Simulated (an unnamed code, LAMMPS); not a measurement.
# Li+ FSI- in diethyl carbonate and trimethyl phosphate at 300 K (161 atoms): cheaper and dearer calculations compared

One fixed geometry of Li+ FSI- in diethyl carbonate and trimethyl phosphate at 300 K (161 atoms) is solved on a ladder of settings. A setting counts as converged where the r.m.s. difference of forces stays under 1 % of the r.m.s. force.

Calculated with the unnamed code; Kohn-Sham DFT, PBE+D4, PAW (set soft_2), plane waves.

Most raw output is cut from this account.

## 1. Set-up

The cell holds 161 atoms: 34 C, 35 O, 77 H, 3 P, 2 N, 4 S, 4 F and 2 Li. Its edges and angles: a = 12.415 Å, b = 12.415 Å, c = 12.415 Å, α = 90.0°, β = 90.0°, γ = 90.0°. 5 diethyl carbonate, 3 trimethyl phosphate, 2 Li+, 2 FSI- placed at random, at 1.2 g/cm³; overlaps pushed apart, then 10 ps at 550 K with Joung-Cheatham ions (J. Phys. Chem. B 112, 9020 (2008)); MMFF94 bonds, angles, torsions, charges and radii (Halgren, J. Comput. Chem. 17, 490 (1996)) in harmonic and 12-6 forms; charges of ions scaled by 0.8. Snapshot after 30 ps at 300 K and fixed volume.

Limits known from the start: The network of contacts between molecules at the start is that of the classical potential that made the cell, and needn't be the one that DFT or experiment would give. The density was typed from a rule of thumb and may lie off the real one at this temperature. The Brillouin zone is sampled at Γ only, in a cell whose shortest periodic width is 12 Å.

## 2. Making the structure

A classical potential supplies the starting structure, since it reaches far longer times than DFT.

This step: classical MD, Joung-Cheatham ions (J. Phys. Chem. B 112, 9020 (2008)); MMFF94 bonds, angles, torsions, charges and radii (Halgren, J. Comput. Chem. 17, 490 (1996)) in harmonic and 12-6 forms; charges of ions scaled by 0.8 (LAMMPS 22 Jul 2025 - Update 4).

Contents of in.lmp:

```
# Li+ FSI- in diethyl carbonate and trimethyl phosphate
units real
atom_style full
boundary p p p
bond_style harmonic
angle_style harmonic
dihedral_style opls
improper_style harmonic
special_bonds lj 0 0 0.5 coul 0 0 0.75
read_data data.lmp
neigh_modify delay 0 every 1 check yes one 4000
comm_modify cutoff 12.0
timestep 0.5
thermo_style custom step time temp pe press density
thermo_modify norm yes
# push overlapping molecules apart
pair_style soft 2.6
pair_coeff * * 0.0
variable a equal ramp(1,60)
fix ad all adapt 1 pair soft a * * v_a
velocity all create 550 116722 mom yes dist gaussian
fix lim all nve/limit 0.03
fix lan all langevin 550 550 50 116723 zero yes
thermo 1000
run 3000 post no
unfix ad
pair_style lj/cut/coul/long 9.0
pair_modify mix arithmetic tail yes
pair_coeff 1 1 0.0678 3.3680   # C
pair_coeff 2 2 0.0763 3.0430   # O
pair_coeff 3 3 0.0678 3.4070   # C
pair_coeff 4 4 0.0763 2.9870   # O
pair_coeff 5 5 0.0216 2.5400   # H
pair_coeff 6 6 0.2596 3.1940   # P
# [... 23 lines left out ...]
compute msd all msd com yes
thermo 7500
fix md all nvt temp 300 300 100
run 30000 post no
print "== T300: mean square displacement over the hold $(c_msd[4]:%.2f) A^2"
unfix md
uncompute msd
write_dump all custom T300.dump id type xs ys zs modify sort id
```

The run is started by

```sh
lmp -in in.lmp -log none -nocite
```

The input also reads data.lmp (atoms, bonds and types; not printed here).

## 3. Plane-wave single point

This run is the reference for what follows, at a cutoff of 420 eV.

Contents of input.yaml:

```yaml
crystal:
  lattice:
    - [12.41458, 0.0, 0.0]
    - [0.0, 12.41458, 0.0]
    - [0.0, 0.0, 12.41458]
  atoms:
    - { symbol: C, position: [0.83236, 0.70763, 0.38857] }
    - { symbol: C, position: [0.92567, 0.62655, 0.40621] }
    - { symbol: O, position: [0.99732, 0.67687, 0.47831] }
    - { symbol: C, position: [0.08587, 0.61871, 0.48715] }
    - { symbol: O, position: [0.09785, 0.52369, 0.45746] }
    - { symbol: O, position: [0.15915, 0.68083, 0.53588] }
    - { symbol: C, position: [0.26305, 0.62547, 0.54866] }
    - { symbol: C, position: [0.31362, 0.67027, 0.64157] }
    - { symbol: H, position: [0.78144, 0.71728, 0.46265] }
    - { symbol: H, position: [0.86905, 0.7851, 0.36279] }
    - { symbol: H, position: [0.78235, 0.66565, 0.32686] }
    - { symbol: H, position: [0.88292, 0.56009, 0.45237] }
    - { symbol: H, position: [0.96161, 0.60326, 0.33161] }
    - { symbol: H, position: [0.25484, 0.53886, 0.56797] }
    - { symbol: H, position: [0.31113, 0.63519, 0.47198] }
    - { symbol: H, position: [0.32153, 0.75855, 0.63609] }
    - { symbol: H, position: [0.26283, 0.66154, 0.7088] }
    - { symbol: H, position: [0.39249, 0.6393, 0.66217] }
    - { symbol: C, position: [0.93817, 0.04555, 0.04723] }
    - { symbol: C, position: [0.97631, 0.14884, 0.10814] }
    - { symbol: O, position: [0.96093, 0.13631, 0.22936] }
    - { symbol: C, position: [0.969, 0.23648, 0.28223] }
    - { symbol: O, position: [0.99016, 0.32484, 0.23682] }
    - { symbol: O, position: [0.93137, 0.21729, 0.38843] }
    - { symbol: C, position: [0.9361, 0.30909, 0.45169] }
    - { symbol: C, position: [0.01791, 0.28539, 0.53757] }
    - { symbol: H, position: [0.98503, 0.97762, 0.07138] }
    - { symbol: H, position: [0.85656, 0.03044, 0.06576] }
    - { symbol: H, position: [0.95301, 0.06266, 0.9615] }
    - { symbol: H, position: [0.06498, 0.1605, 0.09811] }
    - { symbol: H, position: [0.92886, 0.21663, 0.0759] }
    - { symbol: H, position: [0.95471, 0.38053, 0.39855] }
    [... 123 atom lines left out ...]
    - { symbol: S, position: [0.50706, 0.34167, 0.59386] }
    - { symbol: O, position: [0.58311, 0.35302, 0.68384] }
    - { symbol: O, position: [0.52656, 0.39644, 0.49308] }
    - { symbol: F, position: [0.40476, 0.40691, 0.64628] }
    - { symbol: Li, position: [0.3028, 0.97093, 0.55008] }
    - { symbol: Li, position: [0.38707, 0.23444, 0.23548] }
kpoints:
  mp_grid: { grid: [1, 1, 1] }
hamiltonian:
  xc: pbe
  dispersion: d4
scf:
  occupations: { method: fermi_dirac, width: 0.05 }
output:
  forces: true
  stress: true
  populations: intrinsic
  dos:
    method: { smearing: { sigma: 0.08 } }
    de: 0.1
    projected: { site_lists: { C: [C], F: [F], H: [H], Li: [Li], "N": ["N"] } }
  eigenvalues: true
  write_density: true
  write_potential: true
  volumetric_format: npy
```

The run is started by

```sh
dft run input.yaml --threads 4 --pin off --max-ram 15872MiB --backend cpu --events-out ev --progress --plain --runs-dir out
```

It took 44 s on 4 threads of Arm Neoverse V2, shared host; peak memory 2.7 GiB.

The program notes that the exchange-correlation potential is rough where the density is thin.

The run gave:

| Property | Result |
| --- | --- |
| free energy | -39902.7925 eV |
| free energy per atom | -247.8434 eV/atom |
| SCF cycles | 11 |
| pressure | 1.085 GPa |
| r.m.s. force component | 1.046 eV/Å |
| longest force | 4.901 eV/Å |
| Fermi energy | 1.183 eV |
| gap (highest filled to lowest empty level) | 5.123 eV |

The r.m.s. force component of 1.0 eV/Å and the pressure of 1.1 GPa set the scale for the differences below.

## 4. Own harder PAW set (1050 eV)

Another set of potentials is tried, to see how much of the result hangs on them. Both sets freeze the same number of core electrons. Besides, the cutoff goes from 420 to 1050 eV.

This step: Kohn-Sham DFT, PBE+D4, PAW (dft set), plane waves (unnamed code).

input.yaml, the sections that differ from step 3:

```yaml
hamiltonian:
  xc: pbe
  dispersion: d4
  pseudopotentials: { kind: paw, source: dft }
output:
  forces: true
  stress: true
  populations: intrinsic
  dos:
    method: { smearing: { sigma: 0.15 } }
    de: 0.1
    projected: { site_lists: { C: [C], F: [F], H: [H], Li: [Li], "N": ["N"] } }
  eigenvalues: true
# crystal, kpoints, scf: as in step 3
```

Elapsed: 3.5 min, on 4 threads; peak memory 10 GiB.

Keys that differ from the reference: hamiltonian.pseudopotentials.kind = "paw" and hamiltonian.pseudopotentials.source = "dft".

Forces differ from the reference by 9.1 meV/Å r.m.s., 0.87 % of their size; the gap by +0.0083 eV. It took 3.5 min and 19 cycles; the reference's time can't be set against it, since the two runs asked for unlike analyses.

## 5. Functional r2SCAN+D4 (500 eV)

The meta-GGA r2SCAN uses the kinetic energy density as well as the density and its gradient. Besides, the parameters of the dispersion term change with the functional and the cutoff goes from 420 to 500 eV.

This step: Kohn-Sham DFT, r2SCAN+D4, PAW (set soft_2), plane waves (unnamed code).

input.yaml, as its differences from that of step 4:

```diff
@@ -10,5 +10,4 @@
 hamiltonian:
-  xc: pbe
+  xc: r2scan
   dispersion: d4
-  pseudopotentials: { kind: paw, source: dft }
 scf:
@@ -20,3 +19,3 @@
   dos:
-    method: { smearing: { sigma: 0.15 } }
+    method: { smearing: { sigma: 0.1 } }
     de: 0.1
```

It took 76 s on 4 threads; peak memory 5.5 GiB; 5 min of CPU time.

Forces differ from the reference by 224 meV/Å r.m.s., 21 % of their size; the pressure by -2.1 GPa and the gap by +0.61 eV. It took 76 s and 11 cycles; the reference's time can't be set against it, since the two runs asked for unlike analyses.

## 6. Charge -1 (smearing 0.025 eV, spin polarised)

One electron is added with the atoms held, which probes the frontier levels; spin is allowed. Besides, the occupations change to fermi-dirac smearing of 0.025 eV.

This step: Kohn-Sham DFT, PBE+D4, PAW (set soft_2), plane waves (unnamed code).

input.yaml, the sections that differ from step 5:

```yaml
total_charge: -1
hamiltonian:
  xc: pbe
  dispersion: d4
scf:
  occupations: { method: fermi_dirac, width: 0.025 }
  lower_state_search: "off"
output:
  forces: true
  stress: true
  populations: intrinsic
  dos:
    method: { smearing: { sigma: 0.08 } }
    de: 0.1
    projected: { site_lists: { C: [C], F: [F], H: [H], Li: [Li], "N": ["N"] } }
  eigenvalues: true
  write_density: true
  write_potential: true
  volumetric_format: npy
magnetization:
  spin_polarized: true
# crystal, kpoints: as in step 5
```

Run time: 59 s. Hardware: 4 threads; peak memory 4.1 GiB.

The program notes that spin was on with no starting moments.

Keys that differ from the reference: magnetization.spin_polarized = true, scf.lower_state_search = "off", scf.occupations.width = 0.025 and total_charge = -1.

Forces differ from the reference by 84 meV/Å r.m.s., 8.1 % of their size. It took 1.3 times the reference's time (shared host, so rough). The charged cell sits on a uniform background, and 2 levels, counted over both spins, are partly filled, with a moment of 0.00 μB; smearing, self-interaction or a start without moments can each leave the charge so.

The run gave:

```yaml
free_energy: -39899.0419 eV
free_energy_per_atom: -247.8201 eV/atom
scf_cycles: 20
pressure: 1.285 GPa
r_m_s_force_component: 1.031 eV/Å
longest_force: 4.915 eV/Å
fermi_energy: 3.878 eV
levels_partly_filled_by_over_2_per_cent: 2
```

Length of the force by element and coordination:

```
element  coordination  atoms  mean length of the force (eV/Å)  spread  least   most
      C           all     34                             2.14    1.02  0.340   4.91
      C             3      5                             1.81   0.460   1.30   2.65
      C             4     29                             2.19    1.07  0.340   4.91
      F           all      4                            0.775   0.281  0.409   1.11
      H           all     77                             1.02   0.627  0.276   4.14
     Li           all      2                            0.351  0.0423  0.309  0.393
      N           all      2                             1.33  0.0248   1.30   1.35
      O           all     35                             1.71    1.02  0.233   4.53
      O             1      9                             1.66   0.858  0.233   3.46
      O             2     25                             1.71    1.08  0.328   4.53
      O             3      1                             2.36       0   2.36   2.36
      P           all      3                             1.82   0.827  0.653   2.49
      S           all      4                             3.75   0.233   3.36   3.99
```

Intrinsic-atomic-orbital charges by element and coordination:

```
element  coordination  atoms  mean charge (e)  spread   least    most
      C           all     34           -0.185   0.380  -0.578   0.670
      C             3      5            0.641  0.0224   0.612   0.670
      C             4     29           -0.328   0.176  -0.578  -0.106
      F           all      4           -0.499  0.0121  -0.517  -0.485
      H           all     77            0.179  0.0142   0.148   0.209
     Li           all      2            0.709  0.0017   0.707   0.711
      N           all      2            -1.03  0.0037   -1.04   -1.03
      O           all     35           -0.610   0.229  -0.962  -0.301
      O             1      9           -0.767   0.182  -0.947  -0.495
      O             2     25           -0.564   0.218  -0.962  -0.301
      O             3      1           -0.346       0  -0.346  -0.346
      P           all      3             2.07  0.0358    2.04    2.12
      S           all      4             2.32  0.0254    2.29    2.36
```

Density of states as counts of states in windows of 1 eV (from the Fermi level), total and the larger projections:

```
from (eV)  to (eV)  total up  total down   C p   H s
      -14      -13       8.0         8.0   3.1   2.9
      -13      -12      12.0        12.0   5.9   2.7
      -12      -11      16.7        16.7   7.6   2.5
      -11      -10      23.9        23.9  17.4   6.7
      -10       -9      20.9        20.9  14.5   5.4
       -9       -8      25.7        25.7  17.6   8.2
       -8       -7      26.4        26.4  14.9   9.8
       -7       -6      30.5        30.5   9.9   8.4
       -6       -5      15.1        15.1   2.6   2.1
       -5       -1       0.0         0.0   0.0   0.0
       -1        0       0.4         0.4   0.1   0.2
        0        1      14.5        14.5   6.8   3.2
        1        2      15.5        15.5   3.9   6.4
        2        3      20.6        20.6   6.5   8.0
        3        4      26.2        26.2   8.1  10.2
        4        5      28.1        28.1   8.7   9.9
```

The curve was stored every 0.10 eV, coarse against its broadening of 0.08 eV, so these counts are rough.

Between -26 and -14 eV lie 109 more states.

The stored curve holds about 468 of the 507 electrons; the rest, give or take the few that broadening carries across the Fermi level, lie in deeper levels below its range.

Not all projections were asked for or kept, so they needn't add up to the total.

The levels nearest the highest filled one (over half full), pooled over k-points and spins:

```
level less the highest filled one (eV)  occupation
                                -0.127           1
                                -0.127           1
                               -0.0039           1
                               -0.0039           1
                                     0           1
                                     0           1
                                  5.33       0.496
                                  5.33       0.496
                                  5.49       0.002
                                  5.49       0.002
                                  5.49       0.001
                                  5.49       0.001
```

Valence density in the bc plane at fractional x = 0.299, with atoms of C and H and O and F and S and Li within 0.2 Å of it. It is the smooth field of the valence electrons, not physical close to the nuclei.

Values in units of 1e0 e/Å³, 13 rows by 16 columns, each cell a mean:
```
0.7 0.7 0.1 0.0 0.3 1.0 0.6 0.4 0.1 0.0 0.3 3.0 2.2 0.1 0.0 0.1
0.5 0.7 0.1 0.0 0.2 0.5 0.2 0.1 0.0 0.0 0.2 1.9 1.3 0.1 0.1 0.1
0.2 0.6 0.1 0.0 0.0 0.1 0.3 0.2 0.0 0.0 0.0 0.1 0.0 0.0 0.1 0.1
0.0 0.0 0.0 0.0 0.0 0.0 0.1 0.0 0.0 0.1 0.6 0.4 0.1 0.0 0.0 0.0
0.0 0.0 0.0 0.0 0.0 0.0 0.0 0.0 0.0 0.3 1.6 1.4 0.6 0.0 0.0 0.1
0.5 0.6 1.3 0.3 1.0 2.8 0.2 0.0 0.2 0.8 1.4 0.5 0.1 0.0 0.1 3.2
0.2 2.0 4.2 0.9 1.6 4.2 0.3 0.0 0.1 0.6 1.2 0.1 0.0 0.1 0.1 0.6
0.0 0.1 0.3 0.2 0.1 0.1 0.0 0.0 0.0 0.1 0.2 0.0 0.0 0.1 0.2 0.1
0.1 0.0 0.0 0.0 0.0 0.0 0.3 0.6 0.6 0.2 0.0 0.0 1.2 2.0 0.2 0.1
0.7 0.6 0.4 0.1 0.0 0.1 0.3 1.1 1.4 0.3 0.0 0.1 2.4 3.9 0.3 0.6
0.9 3.3 3.8 0.2 0.3 2.0 0.9 1.3 3.1 0.4 0.0 0.0 0.1 0.1 0.2 1.0
0.5 0.6 0.7 0.1 0.4 2.1 1.9 1.5 1.2 0.2 0.1 0.1 0.1 0.0 1.1 3.7
0.1 0.0 0.0 0.0 0.1 0.2 0.9 1.2 0.1 0.1 0.2 0.3 0.2 0.0 0.1 0.3
```
Columns run along b (12.4 Å), rows up along c (12.4 Å). Atoms in or near the plane, at fractional coordinates: C at (0.67, 0.64), H at (0.64, 0.47), H at (0.05, 0.95), C at (0.42, 0.11), C at (0.51, 0.28), O at (0.74, 0.92), F at (0.81, 0.29), S at (0.01, 0.22), O at (0.12, 0.18), O at (0.13, 0.51), F at (0.32, 0.52), Li at (0.97, 0.55).

Electrostatic potential energy in the bc plane at fractional x = 0.299, with atoms of C and H and O and F and S and Li within 0.2 Å of it. With pseudopotentials it is smooth inside the atoms' cores, unlike the true potential.

Values in eV, 13 rows by 16 columns, each cell a mean:
```
-11 -10   5   5   1 -11  -4   1   5   5   2 -26 -17   5   5   4
 -3  -5   4   5   2  -2   1   4   5   5   4 -12  -7   5   4   4
  3 -10   2   5   5   4   0   1   4   5   5   5   5   4   3   4
  5   4   5   5   5   5   5   4   5   4  -3   1   4   5   5   5
  4   5   5   5   5   6   6   5   4   0 -33 -23  -8   4   4   2
 -7  -1  -9   0  -6 -16   4   5   1 -12 -24  -2   3   4  -1 -24
 -1 -15 -35 -13 -15 -24   3   5   4  -5 -20   3   5   5   2  -8
  5   5   3   1   2   5   5   5   4   3   0   4   5   4   3   4
  2   4   5   5   5   4  -1  -7 -11   2   5   5  -6 -15   0   2
-29  -9   1   3   3   4   1 -19 -34  -1   5   5 -13 -25  -1 -17
-34 -35 -30   3   2 -17  -8 -15 -31   1   5   6   5   4   1 -25
 -2  -1  -2   5   3 -19 -37 -31 -10   4   5   5   5   5  -6 -31
  4   4   5   5   5   2 -10 -12   3   3   1   0   2   5   4   3
```
Columns run along b (12.4 Å; values clipped at the 3rd and 97th percentile), rows up along c (12.4 Å). Atoms in or near the plane, at fractional coordinates: C at (0.67, 0.64), H at (0.64, 0.47), H at (0.05, 0.95), C at (0.42, 0.11), C at (0.51, 0.28), O at (0.74, 0.92), F at (0.81, 0.29), S at (0.01, 0.22), O at (0.12, 0.18), O at (0.13, 0.51), F at (0.32, 0.52), Li at (0.97, 0.55).

## 7. Cutoff 500 eV

The basis is enlarged, to see how much basis error the reference still holds. It goes from 420 to 500 eV.

input.yaml, the sections that differ from step 6:

```yaml
scf:
  occupations: { method: fermi_dirac, width: 0.05 }
output:
  forces: true
  stress: true
  populations: true
  dos:
    method: { smearing: { sigma: 0.1 } }
    de: 0.1
    projected: { site_lists: { C: [C], F: [F], H: [H], Li: [Li], "N": ["N"] } }
  eigenvalues: true
basis:
  ecutwfc: "500 eV"
# crystal, kpoints, hamiltonian: as in step 6
# total_charge: removed
# magnetization: removed
```

Wall time 39 s (4 threads); peak memory 3.3 GiB; 2.5 min of CPU time.

Forces differ from the reference by 3.9 meV/Å r.m.s., 0.37 % of their size, within a tolerance of 1 %; the energy by -2.9 meV/atom.

## 8. Support functions medium

With localised support functions most steps grow linearly with size, though the diagonalisation grows faster unless the density matrix is cut; this run measures error and cost at this size. Besides, the program derives a nominal cutoff of 631 eV for this run, against the reference's 420.

This step: Kohn-Sham DFT, PBE+D4, PAW (set soft_2), localised support functions (medium) (unnamed code).

input.yaml, the sections that differ from step 7:

```yaml
scf:
  occupations: { method: fermi_dirac, width: 0.05 }
  eigensolver: { kind: { support_functions: { accuracy: medium } } }
  max_iter: 150
output:
  forces: true
  stress: true
  populations: true
  dos:
    method: { smearing: { sigma: 0.08 } }
    de: 0.1
    projected: { site_lists: { C: [C], F: [F], H: [H], Li: [Li], "N": ["N"] } }
  eigenvalues: true
# crystal, kpoints, hamiltonian: as in step 7
# basis: removed
```

Run time: 3.3 min. Hardware: 4 threads; peak memory 4.4 GiB; 13 min of CPU time.

The program notes that the band table was not solved further than the SCF left it and it switched symmetry off.

Keys that differ from the reference: support_functions.accuracy = "medium" and scf.max_iter = 150.

Forces differ from the reference by 5.1 meV/Å r.m.s., 0.49 % of their size, within a tolerance of 1 %; the energy by -4.3 meV/atom and the pressure by -0.028 GPa. It took 3.3 min and 16 cycles; the reference's time can't be set against it, since the two runs asked for unlike analyses.

[end of part 1 of 2]

[Logs are printed without paths, hosts, clocks, repeated set-up lines and the standing remarks that a program may print on its own settings, such as how far it seeks lower states.]

[Hosts, paths, dates, database ids (printed as entryN), source tags and the programs' standing remarks are cut or masked in the printed files.]

[The MMFF94 radii named for the starting cell were scaled by 0.96; in molecules described by MMFF94, hydrogen bound to N, O or S took a small fixed 12-6 site in their place.]
